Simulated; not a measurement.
## Magnetic state of MnRh from several starts

Aim: find out whether MnRh carries moments, and which collinear order costs least.

Program: an electronic-structure code. Level of theory: PBEsol; plane-wave spin-polarised DFT, collinear, PAW, self-consistent single point; PAW set soft_1. Results are calculated unless marked as measured.

Report form: the programs' logs are mostly left out.

## (1) The starting structure

It takes space group Pm-3m (No. 221, cubic). The conventional cell has a = 3.044 Å, b = 3.044 Å, c = 3.044 Å, α = 90.00°, β = 90.00°, γ = 90.00°. Nearest to Mn lie 8 Rh at 2.64 Å. Nearest to Rh lie 8 Mn at 2.64 Å. Farther neighbours are not listed.

## (2) Order 1, typed as ferro +

The density is converged from the given moments; the state reached depends on that start.

All moments start parallel, the simplest order.

Contents of input.yaml:

```yaml
crystal:
  lattice:
    - [3.044, 0.0, 0.0]
    - [0.0, 3.044, 0.0]
    - [0.0, 0.0, 3.044]
  atoms:
    - { symbol: Mn, position: [0.0, 0.0, 0.0], spin: 3.5 }
    - { symbol: Rh, position: [0.5, 0.5, 0.5] }
magnetization:
  spin_polarized: true
kpoints:
  mp_grid: { grid: [14, 14, 14] }
hamiltonian:
  xc: pbesol
  pseudopotentials: { kind: paw, paw: { folder: soft_1 }, xc_functional: pbe }
scf:
  occupations: { method: fermi_dirac, width: 0.1 }
  lower_state_search: "off"
checkpoint:
  write: ground.run
  compress: false
  write_wavefunctions: false
  write_every: 100000
output:
  write_density: true
  write_potential: true
  elf: true
  volumetric_format: npy
```

Command:

```
$ dft run input.yaml --threads 4 --pin off --max-ram 8192MiB --backend cpu --events-out ev --progress --plain --runs-dir out
```

Run time: 3.2 s. Hardware: 4 threads of Arm Neoverse V2, shared host; peak memory 0.38 GiB; 12 s of CPU time.

Site moment by atom:

```tsv
atom	site moment (μB)
Mn1	3.46
Rh2	0.52
```

The run ends ferromagnetic, with moments up to 3.46 μB.

Spin density in the ac plane at fractional y = 0.000, with atoms of Mn within 0.2 Å of it.

Ten even steps from '0' (0.0 e/Å³) to '9' (7.8 e/Å³):
```
7631000000000136
3310000000000013
1100000000000001
0000000000000000
0000000000000000
0000000000000000
0000000000000000
0000000000000000
0000000000000000
0000000000000000
0000000000000000
0000000000000000
1100000000000001
3310000000000013
7631000000000136
9731000000000137
```
Columns run along a (3.0 Å), rows up along c (3.0 Å). Atoms in or near the plane, at fractional coordinates: Mn at (0.00, 0.00).

Valence density in the ac plane at fractional y = 0.000, with atoms of Mn within 0.2 Å of it. It is the smooth field of the valence electrons, not physical close to the nuclei.

Ten steps, logarithmic in the rise over the least value, from '_' (0 e/Å³) to '@' (31 e/Å³):
```
@@@@##++--..__________..--++##@@
%%##**==::______________::==**##
++++==::..______________..::==++
----::..__________________..::--
....__________________________..
________________________________
________________________________
________________________________
________________________________
________________________________
....__________________________..
----::..__________________..::--
++++==::..______________..::==++
%%##**==::______________::==**##
@@@@##++--..__________..--++##@@
@@@@%%++--..__________..--++%%@@
```
Columns run along a (3.0 Å), rows up along c (3.0 Å). Atoms in or near the plane, at fractional coordinates: Mn at (0.00, 0.00).

ELF in the ac plane at fractional y = 0.000, with atoms of Mn within 0.2 Å of it. It is the smooth field of the valence electrons, not physical close to the nuclei.

Values, 16 rows by 16 columns:
```
0.77 0.73 0.62 0.47 0.29 0.15 0.15 0.21 0.25 0.21 0.15 0.15 0.29 0.47 0.62 0.73
0.66 0.62 0.52 0.37 0.22 0.15 0.18 0.25 0.28 0.25 0.18 0.15 0.22 0.37 0.52 0.62
0.50 0.47 0.37 0.25 0.17 0.16 0.23 0.29 0.30 0.29 0.23 0.16 0.17 0.25 0.37 0.47
0.31 0.29 0.22 0.17 0.16 0.22 0.29 0.32 0.32 0.32 0.29 0.22 0.16 0.17 0.22 0.29
0.16 0.15 0.15 0.16 0.22 0.28 0.31 0.32 0.32 0.32 0.31 0.28 0.22 0.16 0.15 0.15
0.14 0.15 0.18 0.23 0.29 0.31 0.32 0.31 0.31 0.31 0.32 0.31 0.29 0.23 0.18 0.15
0.20 0.21 0.25 0.29 0.32 0.32 0.31 0.30 0.30 0.30 0.31 0.32 0.32 0.29 0.25 0.21
0.23 0.25 0.28 0.30 0.32 0.32 0.31 0.30 0.29 0.30 0.31 0.32 0.32 0.30 0.28 0.25
0.20 0.21 0.25 0.29 0.32 0.32 0.31 0.30 0.30 0.30 0.31 0.32 0.32 0.29 0.25 0.21
0.14 0.15 0.18 0.23 0.29 0.31 0.32 0.31 0.31 0.31 0.32 0.31 0.29 0.23 0.18 0.15
0.16 0.15 0.15 0.16 0.22 0.28 0.31 0.32 0.32 0.32 0.31 0.28 0.22 0.16 0.15 0.15
0.31 0.29 0.22 0.17 0.16 0.22 0.29 0.32 0.32 0.32 0.29 0.22 0.16 0.17 0.22 0.29
0.50 0.47 0.37 0.25 0.17 0.16 0.23 0.29 0.30 0.29 0.23 0.16 0.17 0.25 0.37 0.47
0.66 0.62 0.52 0.37 0.22 0.15 0.18 0.25 0.28 0.25 0.18 0.15 0.22 0.37 0.52 0.62
0.77 0.73 0.62 0.47 0.29 0.15 0.15 0.21 0.25 0.21 0.15 0.15 0.29 0.47 0.62 0.73
0.81 0.77 0.66 0.50 0.31 0.16 0.14 0.20 0.23 0.20 0.14 0.16 0.31 0.50 0.66 0.77
```
Columns run along a (3.0 Å), rows up along c (3.0 Å). Atoms in or near the plane, at fractional coordinates: Mn at (0.00, 0.00).

## (3) Start 2: antiferro q=(1/2,1/2,1/2) +−

Wavevectors q are in fractions of the reciprocal vectors of the first cell as typed.

Opposed moments come next; the k mesh has the same density, so that energies compare.

The cell is doubled to 4 atoms to hold this order.

input.yaml, the sections that differ from step 2:

```yaml
crystal:
  lattice:
    - [6.088, 0.0, 0.0]
    - [3.044, 3.044, 0.0]
    - [3.044, 0.0, 3.044]
  atoms:
    - { symbol: Mn, position: [0.0, 0.0, 0.0], spin: 3.5 }
    - { symbol: Mn, position: [0.5, 0.0, 0.0], spin: -3.5 }
    - { symbol: Rh, position: [0.75, 0.5, 0.5] }
    - { symbol: Rh, position: [0.25, 0.5, 0.5] }
kpoints:
  mp_grid: { grid: [7, 14, 14] }
# magnetization, hamiltonian, scf, checkpoint: as in step 2
# output: removed
```

Elapsed: 4.5 s, on 4 threads; peak memory 0.49 GiB; 17 s of CPU time.

Site moment by atom:

```tsv
atom	site moment (μB)
Mn1	3.49
Mn2	-3.49
Rh3	0.00
Rh4	0.00
```

The run ends antiferromagnetic, with moments up to 3.49 μB, 30.3 meV an atom above the first run in free energy.

## (4) Run 3 (antiferro q=(0,0,1/2) +−)

A self-consistent run from these starting moments shows which magnetic state they lead to.

The cell is doubled to 4 atoms to hold this order.

This run holds the same structure in another cell (a 6.088 → 3.044 Å, b 4.305 → 3.044 Å, c 4.305 → 6.088 Å, α 60.0 → 90.0°, β 45.0 → 90.0°, γ 45.0 → 90.0°).

input.yaml, the sections that differ from step 3:

```yaml
crystal:
  lattice:
    - [3.044, 0.0, 0.0]
    - [0.0, 3.044, 0.0]
    - [0.0, 0.0, 6.088]
  atoms:
    - { symbol: Mn, position: [0.0, 0.0, 0.0], spin: 3.5 }
    - { symbol: Mn, position: [0.0, 0.0, 0.5], spin: -3.5 }
    - { symbol: Rh, position: [0.5, 0.5, 0.25] }
    - { symbol: Rh, position: [0.5, 0.5, 0.75] }
kpoints:
  mp_grid: { grid: [14, 14, 7] }
# magnetization, hamiltonian, scf, checkpoint: as in step 3
```

It took 11 s on 4 threads; peak memory 0.7 GiB.

Site moment by atom:

```tsv
atom	site moment (μB)
Mn1	3.52
Mn2	-3.52
Rh3	0.00
Rh4	0.00
```

The run ends antiferromagnetic, with moments up to 3.52 μB, 44.5 meV an atom above the first run in free energy.

## (5) Start 4: antiferro q=(0,1/2,1/2) +−

The cell is doubled to 4 atoms to hold this order.

This run holds the same structure in another cell (b 3.044 → 6.088 Å, c 6.088 → 4.305 Å, α 90.0 → 45.0°).

input.yaml, the sections that differ from step 4:

```yaml
crystal:
  lattice:
    - [3.044, 0.0, 0.0]
    - [0.0, 6.088, 0.0]
    - [0.0, 3.044, 3.044]
  atoms:
    - { symbol: Mn, position: [0.0, 0.0, 0.0], spin: 3.5 }
    - { symbol: Mn, position: [0.0, 0.5, 0.0], spin: -3.5 }
    - { symbol: Rh, position: [0.5, 0.0, 0.5] }
    - { symbol: Rh, position: [0.5, 0.5, 0.5] }
kpoints:
  mp_grid: { grid: [14, 7, 14] }
# magnetization, hamiltonian, scf, checkpoint: as in step 4
```

Wall time 12 s (4 threads); peak memory 0.75 GiB; 46 s of CPU time.

The run ends antiferromagnetic, with moments up to 3.53 μB, 1.53 meV an atom below the first run in free energy.

## (6) The states side by side

Lowest of the starts tried; no proof of the ground state. Ranking, by row:

```tsv
typed order	final state	order kept	energy over the lowest (meV an atom)	energy (meV a magnetic atom)	largest moment (μB)	net moment (μB a cell)	atoms
antiferro q=(0,1/2,1/2) +-	antiferromagnetic	yes	0	0	3.532	0	4
ferro +	ferromagnetic	yes	1.529	3.057	3.463	4.09	2
antiferro q=(1/2,1/2,1/2) +-	antiferromagnetic	yes	31.86	63.73	3.49	0	4
antiferro q=(0,0,1/2) +-	antiferromagnetic	yes	46.01	92.02	3.516	0	4
```

## (7) Check by the couplings

Couplings from a run on the lowest state (constrained moments), the nearest shells, then any above a tenth of the largest J:

```tsv
pair	distance (Å)	mean J (meV)	range within the shell (meV)
Mn–Mn	3.04	-3.26	3.8
Mn–Mn	4.30	0.864	0.46
Mn–Mn	5.27	4.98	0
Mn–Mn	6.09	-3.79	2.6
Mn–Mn	6.81	0.172	0.52
Mn–Mn	7.46	0.280	0.50
Mn–Mn	8.61	-0.0470	0.018
Mn–Mn	9.13	0.111	0.77
```

With E = −Σ J e·e over ordered pairs, summed pair by pair out to 10.54 Å, the orders cost (meV a magnetic atom):

```tsv
typed order	self-consistent	from the couplings
antiferro q=(0,1/2,1/2) +-	0.0	0.0
ferro +	3.1	-15.7
antiferro q=(1/2,1/2,1/2) +-	63.7	41.5
antiferro q=(0,0,1/2) +-	92.0	92.2
```

## (8) Summary of results

```
lowest state found                : antiferromagnetic (typed antiferro q=(0,1/2,1/2) +−)
largest site moment in that state : 3.53 μB
net moment a cell in that state   : 0 μB
next state                        : ferromagnetic, 3.06 meV a magnetic atom higher
```

In words: Of the runs that finished, the antiferromagnetic state from the start «antiferro q=(0,1/2,1/2) +−» lies lowest, with moments up to 3.53 μB, 3.1 meV a magnetic atom below the next, a ferromagnetic state. The moments on Mn change by no more than 2 % between the orders, so they keep their size. A coupling run on the lowest state with moments reads a negative rotation (-60 meV a cell at q = (-0.50, 0.00, 0.29) of its cell, a point of a coarse mesh), so another order, collinear or not, may lie lower; for orders in the ranking the self-consistent energies outweigh this reading. The couplings rank the orders otherwise than the self-consistent runs; why was not tested. The smearing matters: by the energies extrapolated to zero width, «ferro +» would come first. These are free energies at a smearing of 0.1 eV; extrapolated to zero width the step to the next state is -3.81 meV a magnetic atom.

**Limits.** Only free energies at a smearing of 0.1 eV are compared; with states at the Fermi level the differences shift at zero width. Only 4 distinct end states were reached, which is no proof of the ground state: further patterns and wavevectors are not in the ranking. The cell is a database entry; whether it is the phase that this substance takes at low temperature was not checked, so the results belong to this structure alone. The program's own search for lower states was off in the run that this rests on.

[Logs and program files are shortened in this print: banners, set-up blocks, solver, clock and traceback lines can be left out without a mark of their own.]

[Logs are printed without paths, hosts, clocks, repeated set-up lines and the standing remarks that a program may print on its own settings, such as how far it seeks lower states.]

[Hosts, paths, dates, database ids (printed as entryN), source tags and the programs' standing remarks are cut or masked in the printed files.]

[Where a cell is said to come from a database of computed structures, the database is the Materials Project.]
